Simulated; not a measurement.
## A failed many-body run on HgS (Cinnabar)

What is wrong with this input for HgS (Cinnabar)?

Main program and level: unnamed code; G0W0 on PBE, plane waves, PAW.

## Step 1: The structure

The structure is trigonal, space group P3_221 (No. 154). Conventional cell: a = 4.145 Å, b = 4.145 Å, c = 9.496 Å, α = 90.00°, β = 90.00°, γ = 120.00°. Hg has 2 S at 2.37 Å nearest. Nearest to S lie 2 Hg at 2.37 Å. Farther neighbours and most contacts between anions are not listed.

The cell and positions come from the Crystallography Open Database and are kept as given unless a step says otherwise. Spin-orbit coupling is left out unless a step names it. The default PAW set here is soft_2. Its files were made with PBE.

## Step 2: First try

Input file input.yaml:

```yaml
crystal:
  lattice:
    - [4.145, 0.0, 0.0]
    - [-2.0725, 3.5896752987, 0.0]
    - [0.0, 0.0, 9.496]
  atoms:
    - { symbol: Hg, position: [0.7198, 0.0, 0.6666666667] }
    - { symbol: Hg, position: [0.0, 0.7198, 0.3333333333] }
    - { symbol: Hg, position: [0.2802, 0.2802, 0.0] }
    - { symbol: S, position: [0.4889, 0.0, 0.1666666667] }
    - { symbol: S, position: [0.0, 0.4889, 0.8333333333] }
    - { symbol: S, position: [0.5111, 0.5111, 0.5] }
kpoints:
  mp_grid: { grid: [6, 6, 2] }
hamiltonian:
  xc: pbe
scf:
  occupations: { method: fermi_dirac, width: 1.0 }
gw:
  n_empty_bands: 149
  ecut_chi: 60
  qp_bands: [v2, c2]
  qp_kpoints: band_edges
  screening: { model: contour_deformation }
```

Launch:

```
dft run input.yaml --threads 3 --pin off --max-ram 92160MiB --backend cuda --events-out ev --progress --plain --runs-dir out --devices 1 --max-vram 13GiB  # rebuilt from the run's record
```

Numbers of over 12 decimals in the logs are rounded to 6 here.

Log:

```text
band count auto-derived: 72 (N_el = 78.0; filled up to band 39; 47 by the electrons, moments and atoms)
GPUs: using 1 of 1 available (devices: 1).
Engine: dft, x86_64-unknown-linux-gnu
Pseudopotentials: kind: paw
Pseudopotential: Hg, paw, valence charge 20, recommended cutoff 420 eV (normal), Hg.paw
Pseudopotential: S, paw, valence charge 6, recommended cutoff 420 eV (normal), S.paw
Functional definition: PBE
  parameter kappa = 0.804
  parameter beta = 0.066725
  exchange = pbe_x(kappa = kappa, mu = beta*pi^2/3)
  correlation = pbe_c(beta = beta)
device memory: the entry about to start is reckoned to put 2.9 GiB on a device that reports 35.0 GiB free (of which the cap on the GPU budget leaves the run 13.0 GiB)
GPU FFT provider: cuFFT
GPU libraries: cuBLAS 13.8.2, cuFFT 12.4.0, cuSOLVER 12.3.4
Crystal: 6 atoms, lattice volume = 141.293 Å³
Basis set: ecut = 420 eV, 2683 PW (Γ)
Bands: 72, of which v1, the nominal top of the filled ones, is band 39 counted from 1 (38 counted from 0)
Symmetry: 6 space group operations
Space group: P3221 (ITA 154), of the structure as read, at distance tolerance 5.2e-5 Å
k-points: 14 of 72 (time reversal used)
Non-local potential: Hg, projectors of the file, l = 0: 3, l = 1: 2, l = 2: 2, l = 3: 1
Non-local potential: S, projectors of the file, l = 0: 2, l = 1: 2, l = 2: 2
PAW form: soft (Blöchl's): semilocal exchange-correlation on the pseudo side does not see the compensation charge
PAW one-centre angular grid: Hg, 590 points (default); XC on 64 Gauss nodes
PAW one-centre angular grid: S, 110 points (default); XC on 64 Gauss nodes
Initial density: superposition of atomic densities (neutral atoms: chi_scale 0, normalization atom), corrected by the library's trained network
Initial wavefunctions: pseudopotential atomic-orbital guess
GPU buffer pool allocated for 57600 grid points (all kernels)
GPU transforms: local potential and band sums: pruned to the plane-wave sphere, on 27×27×64
Functional: x = pbe(κ = 0.804, μ = 0.219515), c = pbe(β = 0.066725)
SCF iter   1: F=—  HF=-44149.617493 eV  |F-HF|=—  |Δ(HF+E_count)|=         —  Δρ=8.10e-3  dr2=9.86e-2  ethr=1.77e-3  ⟨swp⟩=8.3  Hψ=4852  notcnv=0
preconditioner: auto → LDOS  [metal: Δε(μ)=1.446 eV  Ē_g=16.970 eV  σ=1.000 eV  W_gap=0.33  n_scr=36 (ndim 8)  ℏωp=23.0 eV  f_vac=0.026  D(μ)=1.87/eV (n_scr^D=4)  β→1.0]
SCF iter   2: F=—  HF=-44149.592311 eV  |F-HF|=—  |Δ(HF+E_count)|=   2.52e-2  Δρ=1.48e-3  dr2=1.76e-3  ethr=1.26e-4  ⟨swp⟩=2.0  Hψ=1219  notcnv=0
SCF iter   3: F=—  HF=-44149.592487 eV  |F-HF|=—  |Δ(HF+E_count)|=   1.77e-4  Δρ=2.67e-4  dr2=1.38e-4  ethr=2.26e-6  ⟨swp⟩=2.0  Hψ=1416  notcnv=0
SCF iter   4: F=—  HF=-44149.592466 eV  |F-HF|=—  |Δ(HF+E_count)|=   2.10e-5  Δρ=1.36e-4  dr2=2.82e-5  ethr=1.77e-7  ⟨swp⟩=2.5  Hψ=1515  notcnv=0
SCF iter   5: F=—  HF=-44149.592458 eV  |F-HF|=—  |Δ(HF+E_count)|=   8.30e-6  Δρ=1.49e-5  dr2=2.73e-7  ethr=3.61e-8  ⟨swp⟩=3.0  Hψ=1661  notcnv=0
SCF iter   6: F=-44149.592458 eV  HF=-44149.592458 eV  |F-HF|=1.86e-9  |Δ(HF+E_count)|=   1.11e-7  Δρ=5.00e-6  dr2=2.95e-8  ethr=1.28e-10  ⟨swp⟩=6.3  Hψ=3132  notcnv=0
SCF 1 converged in 6 iterations: F = -44149.592458 eV  dr2 = 2.95e-8
[...]
device memory: the entry about to start is reckoned to put 3.6 GiB (of the 3.7 GiB reckoned in all, the device holds 0.1 GiB already) on a device that reports 35.0 GiB free (of which the cap on the GPU budget leaves the run 13.0 GiB)
NSCF: frozen V_eff on 14 k-points
[...]
device memory: the entry about to start is reckoned to put 4.4 GiB on a device that reports 35.0 GiB free (of which the cap on the GPU budget leaves the run 13.0 GiB)
NSCF: frozen V_eff on 14 k-points
SCF converged after 6 iterations
Free energy (F): -44149.592458 eV
Harris-Foulkes:  -44149.592458 eV  (|F-HF|=1.86e-9)
Internal energy: -44142.720619 eV  (E = F + TS)
E sigma→0 (E₀):  -44146.156538 eV
Entropy (-TS):   -6.871840 eV (-1145.307 meV/atom)
Fermi energy:    9.966839 eV
--- Per-component energies (eV) ---
  E_band       = -1420.752720
  E_kinetic    = 2133.946442
  E_local      = -9764.094146  (includes V_loc(G=0)·N_el)
  E_nonlocal   = 303.170042
  E_hartree    = 4146.040424
  E_xc         = -951.986382
  E_vxc        = -1048.359872  (∫ρ·V_xc dr)
  E_paw        = -31633.179853  (= ΣΔE_a)
  E_vpaw       = -1337.489397  (= ΣTr[D̂ρ^β])
  E_aug_tail   = 0.002788  (compensation charges beyond the density's cutoff)
  E_ewald      = -8376.619933
  E_smearing   = -6.871840  (= −TS)
  E_closure    = 0.000000  (closes the sum)
  Σ components = -44149.592458   (vs F -44149.592458, Δ=0.00e0)
--- Band table (eV; the first three rows and the last of 14) ---
  k-point 0: bands = [... 35 lower, 7.4471, 8.4048, 8.7476, 8.7476, 10.2671, 12.2299, 12.2299, 13.7830, ... 29 higher]
  k-point 1: bands = [... 35 lower, 7.4967, 8.6624, 8.7497, 8.7497, 11.1859, 11.1859, 11.9025, 13.6858, ... 29 higher]
  k-point 2: bands = [... 35 lower, 7.7169, 8.0094, 8.3886, 8.6425, 10.7709, 12.3853, 12.7178, 13.1620, ... 29 higher]
  k-point 13: bands = [... 35 lower, 6.8079, 6.8440, 6.8440, 8.2399, 11.6086, 12.2459, 12.2459, 13.8177, ... 29 higher]
```

The job ended after 9.6 s (1 × NVIDIA H100 80GB HBM3 (shared by 6 runs) with 3 threads of AMD EPYC 7R13 (Zen 3), shared host; peak memory 1.1 GiB).

**What went wrong?**

The self-consistent loop converged; the step after it was not made.

The fault: smeared occupations of electronvolts. A wide smearing fills conduction states and empties valence ones, so the start is no longer the insulator.

## Step 3: A better input

G0W0 replaces the xc potential by the self-energy, built once from these orbitals. Only a window of levels is corrected, while the sums run over the empty bands that the input names.

input.yaml, as its differences from that of step 2:

```diff
@@ -17,3 +17,3 @@
 scf:
-  occupations: { method: fermi_dirac, width: 1.0 }
+  occupations: { method: fixed }
 gw:
```

Log:

```text
GPUs: using 1 of 1 available (devices: 1).
[...]
GPU FFT provider: cuFFT
GPU libraries: cuBLAS 13.8.2, cuFFT 12.4.0, cuSOLVER 12.3.4
Crystal: 6 atoms, lattice volume = 141.293 Å³
Basis set: ecut = 420 eV, 2683 PW (Γ)
Bands: 47, of which v1, the nominal top of the filled ones, is band 39 counted from 1 (38 counted from 0)
[... 1 set-up line as in the run before ...]
[...]
k-points: 14 of 72 (time reversal used)
[...]
GPU buffer pool allocated for 57600 grid points (all kernels)
[...]
SCF iter   1: F=—  HF=-44147.267623 eV  |F-HF|=—  |Δ(HF+E_count)|=         —  Δρ=1.48e-3  dr2=2.17e-3  ethr=1.77e-3  ⟨swp⟩=5.2  Hψ=2259  notcnv=0  defer=80
[...]
SCF iter   6: F=-44147.268770 eV  HF=-44147.268770 eV  |F-HF|=1.22e-8  |Δ(HF+E_count)|=   1.15e-7  Δρ=3.28e-6  dr2=1.77e-8  ethr=1.28e-10  ⟨swp⟩=9.6  Hψ=2406  notcnv=0
SCF 1 converged in 6 iterations: F = -44147.268770 eV  dr2 = 1.77e-8
[...]
0    38      8.8962   -20.6559     2.6362   -17.8501  0.7519     8.7262     8.7267  root
     0    39      8.8962   -20.6559     2.6362   -17.8501  0.7519     8.7262     8.7267  root
     0    40     10.3439   -15.3534    -2.4444   -18.3800  0.7807    10.9295    10.9261  root
     0    41     12.2862    -9.8380    -3.5504   -13.8613  0.7862    12.7627    12.7590  root
     1    38      8.8924   -20.9159     2.6481   -18.0933  0.7530     8.7175     8.7179  root
     1    39      8.8924   -20.9159     2.6481   -18.0933  0.7530     8.7175     8.7179  root
     1    40     11.2644   -13.4965    -3.1870   -17.3633  0.7768    11.9508    11.9442  root
     1    41     11.2644   -13.4965    -3.1870   -17.3633  0.7768    11.9508    11.9442  root
[...]
12    38      8.1071   -20.1181     2.6564   -17.2394  0.7501     7.8839     7.8848  root
    12    39      8.1071   -20.1181     2.6564   -17.2394  0.7501     7.8839     7.8848  root
    12    40     11.3863   -10.5170    -3.5067   -14.6247  0.7897    11.9923    11.9873  root
    12    41     11.7091   -10.4553    -3.5763   -14.6674  0.7805    12.3515    12.3448  root
[key lines of the parts left out:]
SCF converged after 6 iterations
Free energy (F): -44147.268770 eV
Fermi energy:    8.896247 eV
```

It took 20 s on 1 × NVIDIA H100 80GB HBM3 (shared by 6 runs) with 3 threads; peak memory 1.3 GiB; 33 s of CPU time.

This step gave:

```yaml
bands_summed: 188
rpa_eps_infinity_on_this_mesh_eigenvalues: 7.359, 7.359, 9.654
plane_waves_in_the_screening_matrix: 149
q_points_in_the_mesh: 72
g0w0_gap_on_the_mesh: 2.199 eV
k_of_the_valence_top: 0, 0, 0
k_of_the_conduction_bottom: 0, 0, 0
starting_gap_on_the_mesh: 1.448 eV
z_at_the_valence_top: 0.7519
z_at_the_conduction_bottom: 0.7807
least_direct_g0w0_gap_on_the_computed_points: 2.199 eV
```

The gap on the mesh goes from 1.45 eV to 2.20 eV, a correction of +0.75 eV. Between the two edge states, bare exchange in place of the xc potential would open the gap by 5.83 eV, and correlation takes back 5.08 eV.

## Step 4: What came out

| Property | Result |
| --- | --- |
| first try | the many-body step was refused after 9.6 s |
| better run | G0W0 gap on the mesh 2.20 eV (6×6×2 mesh, 149 empty bands, screening to 60 eV) |

**Reading.** The second run differs in: smearing (eV). Bands and cutoff are finite, so the gap is not at the basis limit. The miss can reach some tenths of an eV and take either sign; the mesh is an error of its own. The many-body steps are scalar-relativistic: spin-orbit coupling is not in them.

[Paths, hosts, dates, memory and timing lines, banners, echoed tables and standing remarks are left out of the program output.]

[Logs are printed without paths, hosts, clocks, repeated set-up lines and the standing remarks that a program may print on its own settings, such as how far it seeks lower states.]

[Runs of the session that timed out or met a known fault of the program may be left out.]

[Cells called generated may have been cut or substituted from an entry of the Crystallography Open Database or the Materials Project.]

[Hosts, paths, dates, database ids (printed as entryN), source tags and the programs' standing remarks are cut or masked in the printed files.]
